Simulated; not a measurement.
# 2H-WSe2 monolayer in a perpendicular field, part 2 of 2

Aim: how the 2H-WSe2 monolayer screens a field along its normal, and what the field does to its bands. A positive field points along +c.

Plane-wave DFT, PBE-D3(BJ), built-in PAW.

So far. Step 2 (Relaxation): The lattice constant a goes from 3.320 to 3.285 Å.

## Step 3: Single point, field 0

A sawtooth potential applies the field, turning back in the middle of the vacuum. With the dipole correction the typed value is the field outside the slab. The induced dipole is small, so the SCF threshold is tight.

The cell differs from the one that the last finished run ended in (c 38.440 → 21.370 Å).

The input, input.yaml:

```yaml
crystal:
  lattice:
    - [3.2846023922, 0.0, 0.0]
    - [-1.6423011961, 2.844549113, 0.0]
    - [0.0, 0.0, 21.3697246681]
  atoms:
    - { symbol: Se, position: [0.3333333333, 0.6666666667, 0.4211565727] }
    - { symbol: W, position: [0.0, 0.0, 0.5] }
    - { symbol: Se, position: [0.3333333333, 0.6666666667, 0.5788434273] }
kpoints:
  mp_grid: { grid: [18, 18, 1] }
  band_path:
    path: [[0, 0, 0], [0.5, 0, 0], [0.33333333, 0.33333333, 0], [0, 0, 0]]
    npoints: 16
hamiltonian:
  xc: pbe
  dispersion: d3bj
scf:
  occupations: { method: fermi_dirac, width: 0.02585 }
  convergence: { dr2_threshold: 1.0e-10 }
efield:
  axis: 3
  dipole_correction: true
  ramp_position: 0.97
  ramp_width: 0.06
  amplitude: 0
output:
  dos: { projected: true, e_range: [-6, 5] }
  write_potential: true
  write_density: true
  volumetric_format: npy
  elf: true
```

Started as:

```sh
dft run input.yaml --threads 2 --pin off --max-ram 3072MiB --backend cpu --events-out ev --progress --plain --runs-dir out
```

Numbers of over 12 decimals in the logs are rounded to 6 here.

What it wrote:

```text
[...]
Crystal: 3 atoms, lattice volume = 199.662 Å³
Basis set: ecut = 420 eV, 3983 PW (Γ)
Bands: 28, of which v1, the nominal top of the filled ones, is band 23 counted from 1 (22 counted from 0)
Symmetry: 6 space group operations
k-points: 37 of 324 (time reversal used)
[...]
SCF iter   1: F=—  HF=-21325.655183 eV  |F-HF|=—  |Δ(HF+E_count)|=         —  Δρ=2.60e-3  dr2=4.86e-3  ethr=1.77e-3  p=0.000 e·Å  D=3.57e-14 V/Å  ΔV_dip=-0.00 eV  dr2_dipole=4.82e-8  V_vac-E_F(+/−)=4.29/4.29 eV  ⟨swp⟩=9.4  Hψ=5141  notcnv=0
efield: sawtooth ramp at fractional position 0.9700 (set: `efield.ramp_position`, or a place that a band, a saddle search or an elastic batch's reference lends), width 0.0600; the density the first Hamiltonian is built on has a dipole p = 0.000 e·Å; the dipole correction subtracts the counter field D = 3.57e-14 V/Å, which shifts the + side's vacuum level by -0.00 eV against the − side's; the planar-averaged density in the ramp window peaks in size at 1.9e-5 e/Å³
[...]
SCF iter   2: F=—  HF=-21325.660173 eV  |F-HF|=—  |Δ(HF+E_count)|=   4.99e-3  Δρ=1.50e-3  dr2=5.55e-3  ethr=1.06e-5  p=0.000 e·Å  D=1.48e-4 V/Å  ΔV_dip=-0.00 eV  dr2_dipole=1.46e-6  V_vac-E_F(+/−)=4.21/4.21 eV  ⟨swp⟩=2.8  Hψ=2026  notcnv=0  defer=37
[...]
SCF iter  12: F=-21325.661794 eV  HF=-21325.661794 eV  |F-HF|=4.73e-11  |Δ(HF+E_count)|=  3.64e-11  Δρ=4.15e-8  dr2=6.82e-12  ethr=1.00e-12  p=0.000 e·Å  D=9.39e-8 V/Å  ΔV_dip=-0.00 eV  dr2_dipole=1.30e-14  V_vac-E_F(+/−)=4.25/4.25 eV  ⟨swp⟩=1.4  Hψ=2489  notcnv=0
SCF 1 converged in 12 iterations: F = -21325.661794 eV  dr2 = 6.82e-12
[...]
NSCF: frozen V_eff on 49 k-points
efield: sawtooth ramp at fractional position 0.9700 (kept from the solve that this one continues, or follows in the run), width 0.0600; the density the first Hamiltonian is built on has a dipole p = 0.000 e·Å; the dipole correction subtracts the counter field D = 9.39e-8 V/Å, which shifts the + side's vacuum level by -0.00 eV against the − side's; the planar-averaged density in the ramp window peaks in size at 1.2e-5 e/Å³
WARN: The output density's exchange-correlation potential varies sharply where the density is thin. Do not read a vacuum level from v_tot or v_xc, or from such a field of the output density. On a cell that repeats whose density bears no net charge and no dipole along the vacuum's axis use v_es (v_loc + v_h of the components); under efield.dipole_correction with no amplitude use v_es + v_field, which holds any externa [...]
SCF converged after 12 iterations
Free energy (F): -21325.661794 eV
[...]
Internal energy: -21325.661794 eV  (E = F + TS)
E sigma→0 (E₀):  -21325.661794 eV
Fermi energy:    1.145753 eV
Dipole field:    D = 0.000000 V/Å  (p = 0.000000 e·Å, saw-weighted, corrected)
Work function:   Φ+ = 4.2487 eV   Φ− = 4.2487 eV
Levels:          The Fermi level and band energies are counted from a zero that moves with the ramp; work functions are not
[...]
--- Band table (eV; the first three rows and the last of 37) ---
  k-point 0: bands = [... 19 lower, -1.9271, -0.8271, -0.8271, -0.0910, 3.3324, 3.3324, 3.4836, 3.4836, ... 1 higher]
  k-point 1: bands = [... 19 lower, -1.9122, -0.9100, -0.8133, -0.0995, 3.2057, 3.2401, 3.4164, 3.4205, ... 1 higher]
  k-point 2: bands = [... 19 lower, -1.7787, -1.1298, -0.8430, -0.1437, 2.7932, 2.9809, 3.2546, 3.6345, ... 1 higher]
  k-point 36: bands = [... 19 lower, -3.4061, -2.9958, -2.0675, 0.3380, 2.0140, 3.1128, 3.8655, 5.3422, ... 1 higher]
```

Run time: 18 s. Hardware: 2 threads of Arm Neoverse V1, shared host; peak memory 0.53 GiB.

The column dr2 measures how far the density is from self-consistency, as an energy; F and HF (Harris–Foulkes) agree once it is small.

This step gave:

| Item | Value |
| --- | --- |
| gap on the k-mesh | 1.652 eV |
| dipole along the normal | 2.73e-7 e·Å |
| gap along the path | 1.652 eV |
| smallest direct gap along the path | 1.676 eV |
| ionisation energy, upper face | 5.056 eV |
| electron affinity, upper face | 3.404 eV |
| gap, the smaller of path and mesh | 1.652 eV |

Running mean over a fixed 2.5 Å (it still follows the layers) of the planar mean; the ramp of the sawtooth is left out. Electron's electrostatic potential energy less the Fermi level against z:

```
z (Å)  electron's electrostatic potential energy less the Fermi level (eV)
  3.0                                                                 4.25
  3.5                                                                 4.25
  4.0                                                                 4.25
  4.5                                                                 4.25
  5.0                                                                 4.25
  5.5                                                                 4.24
  6.0                                                                 4.21
  6.5                                                                 4.07
  7.0                                                                 3.43
  7.5                                                                 1.79
  8.0                                                               -0.164
  8.5                                                                -2.23
  9.0                                                                -4.75
  9.5                                                                -8.14
 10.0                                                                -10.2
 10.5                                                                -10.6
 11.0                                                                -10.5
 11.5                                                                -9.84
 12.0                                                                -7.29
 12.5                                                                -3.97
 13.0                                                                -1.68
 13.5                                                                0.358
 14.0                                                                 2.27
 14.5                                                                 3.70
 15.0                                                                 4.13
 15.5                                                                 4.22
 16.0                                                                 4.24
 16.5                                                                 4.25
 17.0                                                                 4.25
 17.5                                                                 4.25
 18.0                                                                 4.25
```

The density of states has structure finer than the step of the table below, so its rows give means over 0.25 eV, whole bins alone (the curve runs from -6 to 2.82 eV). Peaks (eV: height): -5.010: 9.06, -4.150: 6.42, -2.940: 5.13, -1.620: 5.07, 1.640: 8.53, 1.720: 7.89, 1.990: 6.59.

Density of states against energy, zero at the Fermi level of the run, which the smearing sets inside the gap; means over each step:

```
energy (eV)  density of states (states/eV a cell)
      -5.75                                  1.36
      -5.50                                 0.887
      -5.25                                  2.39
      -5.00                                  4.56
      -4.75                                  1.44
      -4.50                                  1.10
      -4.25                                  2.87
      -4.00                                  2.81
      -3.75                                  2.59
      -3.50                                  1.72
      -3.25                                  1.71
      -3.00                                  3.78
      -2.75                                  3.26
      -2.50                                  3.00
      -2.25                                  2.52
      -2.00                                  2.14
      -1.75                                  1.90
      -1.50                                  3.24
      -1.25                                  1.93
      -1.00                                 0.628
      -0.75                                0.0575
      -0.50                                     0
      -0.25                                     0
       0.00                                     0
       0.25                                     0
       0.50                                     0
       0.75                                0.0988
       1.00                                  2.59
       1.25                                  2.77
       1.50                                  2.73
       1.75                                  5.25
       2.00                                  4.72
       2.25                                  2.80
       2.50                                  1.98
```

Projected DOS per atom over height of the atomic layer and energy from the Fermi level. Layers: Se W Se from below.

Values in states/eV, 22 rows by 3 columns, each cell a mean:
```
0.36 0.86 0.36
0.62 1.93 0.62
0.77 3.18 0.77
0.39 1.92 0.39
0.41 1.38 0.41
0.00 0.00 0.00
0.00 0.00 0.00
0.00 0.00 0.00
0.00 0.00 0.00
0.07 0.46 0.07
0.47 1.77 0.47
0.47 1.07 0.47
0.84 0.70 0.84
1.01 0.96 1.01
1.25 1.11 1.25
0.50 0.62 0.50
0.75 1.03 0.75
0.98 0.80 0.98
0.32 0.33 0.32
1.27 1.21 1.27
0.54 0.41 0.54
0.71 0.57 0.71
```
Columns: height of the atomic layer (Å) from 9 to 12.4; rows upwards: energy from the Fermi level (eV) from -5.96 to 2.77.

Electronic bands along the path, in eV, zero at the Fermi level of the run, which the smearing sets inside the gap:

```
  point  band 20  band 21  band 22  band 23  band 24  band 25  band 26  band 27
      Γ    -3.07    -1.97    -1.97    -1.24     2.19     2.19     2.34     2.34
halfway    -3.04    -2.52    -2.33    -1.79     1.09     1.62     1.98     3.16
      M    -3.77    -3.02    -1.83    -1.68     1.67     2.00     2.91     3.61
halfway    -4.08    -3.52    -3.02    -1.18     1.43     2.28     2.52     3.56
      K    -4.55    -4.14    -3.21    -0.81     0.87     1.97     2.72     4.20
halfway    -3.99    -2.79    -2.15    -1.61     0.84     1.67     1.79     3.42
      Γ    -3.07    -1.97    -1.97    -1.24     2.19     2.19     2.34     2.34
```

Electrostatic potential energy in the ca plane at fractional y = 0.667, with atoms of Se within 0.2 Å of it. With pseudopotentials it is smooth inside the atoms' cores, unlike the true potential.

Ten even steps from '0' (-19 eV) to '9' (5 eV), each cell a mean:
```
99999999999999999988876312578889999999999999
99999999999999999998886301478899999999999999
99999999999999999987676434577678999999999999
99999999999999999741126666641026899999999999
99999999999999998502203777501212799999999999
99999999999999998314411787403530699999999999
99999999999999998403412787502421799999999999
99999999999999999610004777620004899999999999
99999999999999999864456545664457999999999999
```
Columns run along c (16.0 Å, from fractional 0.09 to 0.83 of the cell; values clipped at the 3rd and 97th percentile), rows up along a (3.3 Å). Atoms in or near the plane, at fractional coordinates: Se at (0.42, 0.33), Se at (0.58, 0.33).

Valence density in the ca plane at fractional y = 0.667, with atoms of Se within 0.2 Å of it. It is the smooth field of the valence electrons, not physical close to the nuclei.

Values in e/Å³, 5 rows by 16 columns, each cell a mean:
```
 0  0  0  0  0  0  0  0  0  0  0  0  0  0  0  0
 0  0  0  0  0  0  0  0  0  0  0  0  0  0  0  0
 0  0  0  0  0  0  1  7  0  0  7  1  0  0  0  0
 0  0  0  0  0  0  2 15  0  0 15  2  0  0  0  0
 0  0  0  0  0  0  0  1  0  0  1  0  0  0  0  0
```
Columns run along c (16.0 Å, from fractional 0.09 to 0.83 of the cell), rows up along a (3.3 Å). Atoms in or near the plane, at fractional coordinates: Se at (0.42, 0.33), Se at (0.58, 0.33).

ELF in the ca plane at fractional y = 0.667, with atoms of Se within 0.2 Å of it. It is the smooth field of the valence electrons, not physical close to the nuclei.

Ten even steps from '0' (0.00) to '9' (0.89), each cell a mean:
```
00000000000000000123432232234332100000000000
00000000000000000012221233122211000000000000
00000000000000012456653222256665320000000000
00000000000000257888886322578888863100000000
00000000000002479997577423676589986310000000
00000000000012589984257423673269997410000000
00000000000002589985367423674379997410000000
00000000000001368998787423587789975200000000
00000000000000125777775222367777641000000000
```
Columns run along c (16.0 Å, from fractional 0.09 to 0.83 of the cell), rows up along a (3.3 Å). Atoms in or near the plane, at fractional coordinates: Se at (0.42, 0.33), Se at (0.58, 0.33).

The gap is 1.65 eV, with the valence edge 5.06 eV and the conduction edge 3.40 eV under the upper vacuum level. Spin-orbit coupling, left out in this run, matters for the bands of elements this heavy.

## Step 4: Atoms held, field 0.1 V/Å

input.yaml, as its differences from that of step 3:

```diff
@@ -25,5 +25,4 @@
   ramp_width: 0.06
-  amplitude: 0
+  amplitude: 0.1
 output:
-  dos: { projected: true, e_range: [-6, 5] }
   write_potential: true
@@ -31,2 +30 @@
   volumetric_format: npy
-  elf: true
```

What it wrote:

```text
[...]
Crystal: 3 atoms, lattice volume = 199.662 Å³
Basis set: ecut = 420 eV, 3983 PW (Γ)
Bands: 28, of which v1, the nominal top of the filled ones, is band 23 counted from 1 (22 counted from 0)
Symmetry: 6 space group operations
k-points: 37 of 324 (time reversal used)
[...]
k-point 0: bands = [... 19 lower, -1.9278, -0.8276, -0.8276, -0.0914, 3.3317, 3.3317, 3.4834, 3.4834, ... 1 higher]
  k-point 1: bands = [... 19 lower, -1.9127, -0.9105, -0.8139, -0.0999, 3.2034, 3.2409, 3.4118, 3.4241, ... 1 higher]
  k-point 2: bands = [... 19 lower, -1.7792, -1.1303, -0.8436, -0.1441, 2.7917, 2.9808, 3.2540, 3.6341, ... 1 higher]
  k-point 36: bands = [... 19 lower, -3.4067, -2.9962, -2.0679, 0.3375, 2.0135, 3.1122, 3.8650, 5.3417, ... 1 higher]
[key lines of the parts left out:]
SCF converged after 12 iterations
Free energy (F): -21325.663240 eV
Fermi energy:    1.145161 eV
Dipole field:    D = 0.026207 V/Å  (p = 0.028917 e·Å, saw-weighted, corrected)
```

It took 18 s on 2 threads; peak memory 0.52 GiB; 36 s of CPU time.

The dipole is 0.0289 e·Å, and the gap 1.652 eV.

## Step 5: Atoms held, field -0.1 V/Å

input.yaml, as its differences from that of step 4:

```diff
@@ -25,3 +25,3 @@
   ramp_width: 0.06
-  amplitude: 0.1
+  amplitude: -0.1
 output:
```

What it wrote:

```text
[...]
Crystal: 3 atoms, lattice volume = 199.662 Å³
Basis set: ecut = 420 eV, 3983 PW (Γ)
Bands: 28, of which v1, the nominal top of the filled ones, is band 23 counted from 1 (22 counted from 0)
Symmetry: 6 space group operations
k-points: 37 of 324 (time reversal used)
[...]
k-point 0: bands = [... 19 lower, -1.9278, -0.8276, -0.8276, -0.0914, 3.3317, 3.3317, 3.4834, 3.4834, ... 1 higher]
  k-point 1: bands = [... 19 lower, -1.9127, -0.9105, -0.8139, -0.0999, 3.2034, 3.2409, 3.4118, 3.4241, ... 1 higher]
  k-point 2: bands = [... 19 lower, -1.7792, -1.1303, -0.8436, -0.1441, 2.7917, 2.9808, 3.2540, 3.6341, ... 1 higher]
  k-point 36: bands = [... 19 lower, -3.4067, -2.9962, -2.0679, 0.3375, 2.0135, 3.1122, 3.8650, 5.3417, ... 1 higher]
[key lines of the parts left out:]
SCF converged after 12 iterations
Free energy (F): -21325.663240 eV
Fermi energy:    1.145162 eV
Dipole field:    D = -0.026207 V/Å  (p = -0.028917 e·Å, saw-weighted, corrected)
```

The job ended after 18 s (2 threads; peak memory 0.52 GiB; 35 s of CPU time).

The dipole is -0.0289 e·Å, and the gap 1.652 eV.

## Step 6: Response, atoms held

This step: plane-wave DFT, PBE-D3(BJ), built-in PAW; response to a field along the normal, atoms held.

The dipoles give the slope, and the difference of two potentials shows where the field is screened.

Numbers from this step:

```
equivalent conductor thickness p/(ε₀AE) : 5.600 Å
distance between the outer atoms        : 3.370 Å
```

Table of dipole of the cell by applied field:

```
applied field (V/Å)  dipole of the cell (e·Å)
            -0.1000                   -0.0289
             0.0000                    2.7e-7
             0.1000                    0.0289
```

Local field over the applied field, running mean. From the potentials at -0.1 and 0.1 V/Å; running mean over 2.5 Å. Table of local field over applied field by z:

```
z (Å)  local field over applied field
  4.5                           0.998
  5.0                           0.995
  5.5                           0.985
  6.0                           0.960
  6.5                           0.900
  7.0                           0.784
  7.5                           0.624
  8.0                           0.448
  8.5                           0.277
  9.0                           0.143
  9.5                          0.0727
 10.0                          0.0492
 10.5                          0.0377
 11.0                          0.0398
 11.5                          0.0534
 12.0                          0.0850
 12.5                           0.172
 13.0                           0.320
 13.5                           0.495
 14.0                           0.668
 14.5                           0.820
 15.0                           0.921
 15.5                           0.969
 16.0                           0.989
 16.5                           0.996
 17.0                           0.999
```

Electrons, planar mean, per unit field. The induced electron density by z:

```
z (Å)  induced electron density (e/Å³ per V/Å)
  4.5                                   7.7e-6
  5.0                                   2.3e-5
  5.5                                   6.7e-5
  6.0                                   1.9e-4
  6.5                                   5.1e-4
  7.0                                  0.00125
  7.5                                  0.00265
  8.0                                  0.00353
  8.5                                  0.00158
  9.0                                   8.3e-4
  9.5                                   4.7e-4
 10.0                                  -6.3e-4
 10.5                                  -2.0e-4
 11.0                                   3.3e-4
 11.5                                   5.0e-4
 12.0                                  -6.6e-4
 12.5                                  -9.0e-4
 13.0                                 -0.00217
 13.5                                 -0.00354
 14.0                                 -0.00224
 14.5                                 -0.00100
 15.0                                  -3.9e-4
 15.5                                  -1.5e-4
 16.0                                  -5.1e-5
 16.5                                  -1.7e-5
 17.0                                  -5.7e-6
```

The smaller of the gaps on the path and on the k-mesh, counted as 0 under 0.03 eV. The gap stays at 1.65 eV for applied field from -0.1 to 0.1 V/Å.

By hand: between -0.1 and 0.1 V/Å the dipole changes by 0.05783 e·Å, a slope of 0.2892 e·Å²/V. A perfect conductor of thickness t has p = ε₀AEt, so t = 180.95 × 0.2892 / 9.343 = 5.60 Å (e/ε₀ = 180.95 V·Å, A in Å²).

The induced dipole is that of a conductor 5.60 Å thick.

## Step 7: What came out

| Item | Value |
| --- | --- |
| gap without field | 1.65 eV |
| ionisation energy, upper face | 5.06 eV |
| electron affinity, upper face | 3.40 eV |
| equivalent conductor thickness, atoms held | 5.60 Å |

In words: The induced dipole equals that of a perfect conductor 5.60 Å thick, while the outer atoms lie 3.37 Å apart; an out-of-plane ε follows only once a thickness t is chosen, by 1 − 1/ε = 5.60 Å / t. The gap stays within 0.01 eV of 1.65 eV over the fields run, up to 0.1 V/Å in size. The measured quasiparticle gap below is for a layer on a substrate, whose screening lowers it, so a free-standing Kohn-Sham gap can come near it by a cancelling of errors. Semilocal functionals give gaps that are too small, and excitons are not included. Spin-orbit coupling is left out, which matters for the bands of elements this heavy.

Computed beside measured:

| quantity | measured | PBE D3(BJ) |
| --- | --- | --- |
| band gap (quasi-particle gap, monolayer on a substrate) (eV) | 2.08 | 1.65 (-0.43 eV) |

Measured values from pmc:4518320 (2015).

Verdict: The band gap is off by -0.43 eV. Local and semilocal functionals usually give gaps below the measured ones. Spin-orbit coupling, left out here, can change the gap with such heavy elements. Zero-point and thermal motion shift the measured gap.

[Logs are printed without paths, hosts, clocks, repeated set-up lines and the standing remarks that a program may print on its own settings, such as how far it seeks lower states.]

[Hosts, paths, dates, database ids (printed as entryN), source tags and the programs' standing remarks are cut or masked in the printed files.]

[Maps of the electrostatic potential energy from the program leave out the sawtooth potential of an applied field or a dipole correction, so their vacuum need not be flat; planar profiles and work functions include it.]

[The density of states shown here was stored with 400 of the rows of the run's finer table, so its peaks can read low, often by over a quarter, or be missed, and its means over a window can be off by a tenth or more.]
